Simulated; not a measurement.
# A test for a periodic distortion in a T-VSe2 monolayer in a cell of 4 units

Does a charge-density wave form in a T-VSe2 monolayer in a cell of 4 units, and how would photoemission show it?

Calculated with an electronic-structure code; DFT, PBE, plane-wave PAW, default files, scalar-relativistic.

This is a report of a sequence of runs, with most program output left out.

## 1. The structure

The cell holds 3 atoms: 2 Se and 1 V. Its edges and angles: a = 3.355 Å, b = 3.355 Å, c = 18.067 Å, α = 90.0°, β = 90.0°, γ = 120.0°. It derives from VSe2. How the cell was made: sheets cut from a layered crystal; 1 sheet. Regions: L1, 1 atom (1 Se); L2, 1 atom (1 V); L3, 1 atom (1 Se). Vacuum lies along c.

## 2. The plain sheet

The plain sheet, as typed and not relaxed, is the reference.

File input.yaml:

```yaml
crystal:
  lattice:
    - [3.355, 0.0, 0.0]
    - [-1.6775, 2.90551523, 0.0]
    - [0.0, 0.0, 18.067]
  atoms:
    - { symbol: Se, position: [0.333333333, 0.666666667, 0.584878508] }
    - { symbol: V, position: [0.0, 0.0, 0.5], spin: 2.0 }
    - { symbol: Se, position: [0.666666667, 0.333333333, 0.415121492] }
magnetization:
  spin_polarized: true
kpoints:
  mp_grid: { grid: [18, 18, 1] }
  band_path:
    path:
      - [0.3333333333333, 0.3333333333333, 0.0]
      - [0.0, 0.0, 0.0]
      - [0.5, 0.0, 0.0]
      - [0.3333333333333, 0.3333333333333, 0.0]
    npoints: 20
scf:
  occupations: { method: fermi_dirac, width: 0.02 }
  n_extra_bands: 8
hamiltonian:
  xc: pbe
  pseudopotentials: { kind: paw }
output:
  forces: true
  write_potential: true
  volumetric_format: []
  dos:
    projected: true
    de: 0.05
    e_range: [-30, 12]
    method: { smearing: { sigma: 0.08, scheme: gaussian } }
  fatbands: true
```

The run is started by

```console
$ dft run input.yaml --threads 8 --pin off --max-ram 20480MiB --backend cpu --events-out ev --progress --plain --runs-dir out
```

Elapsed: 7.1 s, on 8 threads of Arm Neoverse V1, shared host; peak memory 0.82 GiB.

This step gave:

| Quantity | Value |
| --- | --- |
| free energy | -13852.6409 eV |
| energy at zero smearing | -13852.6400 eV |
| smearing term TS | 0.001931 eV |
| Fermi energy | 0.3352 eV |
| magnetization | 0.6406 μB |
| absolute magnetization | 0.8702 μB |
| site moments | -0.03769, 0.6234, -0.03769 μB |
| symmetry operations | 12 |
| zero of energy | Fermi level |
| share of occupied states in no projected shell | 0.0107 of the occupied states in the window |
| DOS at the Fermi level | 1.470 states/eV/cell |
| work function, upper face | 5.048 eV |
| work function, lower face | 5.048 eV |

Electronic bands along the path, in eV, zero at the Fermi level; # counts the bands kept:

| point | up #4 | up #5 | up #6 | up #7 | down #4 | down #5 | down #6 | down #7 |
| --- | --- | --- | --- | --- | --- | --- | --- | --- |
| K | -2.72 | -2.72 | 0.35 | 0.57 | -2.63 | -2.63 | 1.08 | 1.20 |
| halfway | -2.29 | -1.35 | -0.24 | 0.60 | -2.09 | -1.30 | 0.43 | 1.00 |
| Γ | -0.46 | -0.46 | -0.17 | 0.81 | 0.22 | 0.22 | 0.49 | 0.75 |
| halfway | -1.41 | -1.20 | -0.62 | 0.75 | -1.40 | -0.93 | 0.00 | 1.33 |
| M | -2.27 | -1.06 | -0.94 | 0.41 | -2.25 | -1.09 | -0.37 | 1.10 |
| halfway | -2.62 | -2.38 | -0.04 | 0.54 | -2.54 | -2.33 | 0.48 | 1.19 |
| K | -2.72 | -2.72 | 0.35 | 0.57 | -2.63 | -2.63 | 1.08 | 1.20 |

From the Fermi level. Planar mean, electrostatic potential against z:

z (Å), planar mean, electrostatic potential (eV) and a bar from the least value:
```
        0       5.05 ##############################
        1       5.05 ##############################
        2       5.05 ##############################
        3       5.05 ##############################
        4       5.05 ##############################
        5       5.02 ##############################
        6       4.45 #############################
        7      -3.05 ############
        8      -5.40 #######
        9      -8.64 
       10      -5.51 #######
       11      -3.46 ###########
       12       4.33 ############################
       13       5.01 ##############################
       14       5.05 ##############################
       15       5.05 ##############################
       16       5.05 ##############################
       17       5.05 ##############################
```

The spectra weight each projected shell by its atomic cross section (Dirac–Hartree–Slater) and angular factor, for linear light with the analyser at 10° from the polarisation. Broadening, on top of any smearing of the DOS itself: a Gaussian of 0.3 eV and a Lorentzian of 0.1 eV plus 0.03 times the binding energy (full widths), Fermi edge at 77 K. Each atom is damped by exp[−depth/(λ cos θ)], θ = 60° from the normal, λ from the universal curve. Curves are cut 10 eV under the photon energy, above any shell that the free atom's threshold puts out of reach, or at the lower edge of the window: 11.2 eV at 21.2 eV, 16.1 eV at 40.8 eV, 16.1 eV at 1486.7 eV, 16.1 eV at 5414.7 eV and 16.1 eV at 8047.8 eV. Dipole terms alone, which is rough above 3 keV; no background, satellites or final-state effects.

How the area divides among the shells (%):

| shell | 21.2 eV | 40.8 eV | 1486.7 eV | 5414.7 eV | 8047.8 eV |
| --- | --- | --- | --- | --- | --- |
| Se 4s | 0.0 | 6.4 | 41.3 | 64.2 | 72.0 |
| Se 4p | 86.5 | 23.3 | 54.0 | 34.0 | 26.2 |
| V 4s | 0.1 | 0.6 | 1.3 | 1.6 | 1.6 |
| V 3d | 13.4 | 69.7 | 3.3 | 0.3 | 0.1 |

Cross sections used, in Mb an electron:

| shell | 21.2 eV | 40.8 eV | 1486.7 eV | 5414.7 eV | 8047.8 eV |
| --- | --- | --- | --- | --- | --- |
| Se 4s | - | 0.075 | 0.0011 | 8.1e-5 | 3.3e-5 |
| Se 4p | 2.0 | 0.14 | 6.9e-4 | 2.4e-5 | 7.5e-6 |
| V 4s | 0.075 | 0.061 | 2.5e-4 | 1.5e-5 | 5.5e-6 |
| V 3d | 2.0 | 1.9 | 1.4e-4 | 7.1e-7 | 1.3e-7 |

This run is spin-polarised, with a net moment of 0.64 μB a cell. At the Fermi level the DOS is 1.47 states/eV a cell, and on the broadened curves V 3d holds 76 % of the total there.

## 3. Relaxation

System of this step: VSe2. The cell holds 12 atoms: 8 Se and 4 V. Its edges and angles: a = 6.710 Å, b = 6.710 Å, c = 18.067 Å, α = 90.0°, β = 90.0°, γ = 120.0°. It derives from VSe2. How the cell was made: rattled sheet; phase: T; cells: 4; start displacement (Å): 0.12. Regions: L1, 4 atoms (4 Se); L2, 4 atoms (4 V); L3, 4 atoms (4 Se). Vacuum lies along c.

Random displacements break the small cell's symmetry, so a distortion can grow if it lowers the energy.

File input.yaml:

```yaml
crystal:
  lattice:
    - [6.71, 0.0, 0.0]
    - [-3.355, 5.81103046, 0.0]
    - [0.0, 0.0, 18.067]
  atoms:
    - { symbol: Se, position: [0.1728964, 0.34593523, 0.58775177] }
    - { symbol: Se, position: [0.67695377, 0.83306895, 0.58679978] }
    - { symbol: Se, position: [0.65217176, 0.31742455, 0.58446102] }
    - { symbol: Se, position: [0.18396905, 0.8528332, 0.58020761] }
    - { symbol: V, position: [0.02386272, 0.51068303, 0.50367822], spin: 2.0 }
    - { symbol: V, position: [0.50308773, 0.00738257, 0.50254897], spin: 2.0 }
    - { symbol: V, position: [0.49341144, 0.49400863, 0.49955532], spin: 2.0 }
    - { symbol: V, position: [-0.01904773, 0.00177154, 0.49648608], spin: 2.0 }
    - { symbol: Se, position: [0.81837226, 0.66492912, 0.41416194] }
    - { symbol: Se, position: [0.32343742, 0.15950722, 0.41402356] }
    - { symbol: Se, position: [0.83815709, 0.15913106, 0.41300627] }
    - { symbol: Se, position: [0.33034995, 0.67589789, 0.40893751] }
magnetization:
  spin_polarized: true
kpoints:
  mp_grid: { grid: [6, 6, 1] }
scf:
  occupations: { method: fermi_dirac, width: 0.02 }
  n_extra_bands: 11
hamiltonian:
  xc: pbe
  pseudopotentials: { kind: paw }
output:
  forces: true
  write_potential: true
  volumetric_format: []
relax:
  f_tol: 0.015
  max_steps: 90
```

Run time: 4 min. Hardware: 8 threads; peak memory 4 GiB; 31 min of CPU time.

Step by step:

| step | energy less that of the first step (eV) | largest force component (eV/Å) |
| --- | --- | --- |
| 1 | 0.0000 | 1.4653 |
| 2 | -0.3824 | 0.4926 |
| 3 | -0.4891 | 0.0310 |
| 4 | -0.4894 | 0.0020 |

The atoms that moved most (Å):

| atom | dx | dy | dz | length |
| --- | --- | --- | --- | --- |
| V5 | -0.132 | -0.051 | -0.079 | 0.162 |
| Se4 | -0.058 | -0.103 | 0.110 | 0.162 |
| V8 | 0.126 | 0.000 | 0.051 | 0.136 |
| Se3 | 0.036 | 0.103 | 0.033 | 0.114 |
| Se9 | 0.087 | 0.021 | -0.034 | 0.096 |
| Se11 | -0.065 | 0.055 | -0.013 | 0.086 |
| Se12 | 0.043 | -0.043 | 0.061 | 0.086 |
| Se2 | -0.077 | 0.013 | -0.009 | 0.079 |

This step gave:

- free energy: -55410.6338 eV
- energy at zero smearing: -55410.6303 eV
- smearing term TS: 0.007044 eV
- Fermi energy: 0.3992 eV
- magnetization: 2.889 μB
- absolute magnetization: 3.929 μB
- symmetry operations: 1
- work function, upper face: 4.982 eV
- work function, lower face: 4.982 eV

The relaxation ends 41 meV an atom lower, with a largest force component of 0.0020 eV/Å.

[end of part 1 of 2]

[Logs are printed without paths, hosts, clocks, repeated set-up lines and the standing remarks that a program may print on its own settings, such as how far it seeks lower states.]

[Hosts, paths, dates, database ids (printed as entryN), source tags and the programs' standing remarks are cut or masked in the printed files.]

[Maps of the electrostatic potential energy from the program leave out the sawtooth potential of an applied field or a dipole correction, so their vacuum need not be flat; work functions include it.]
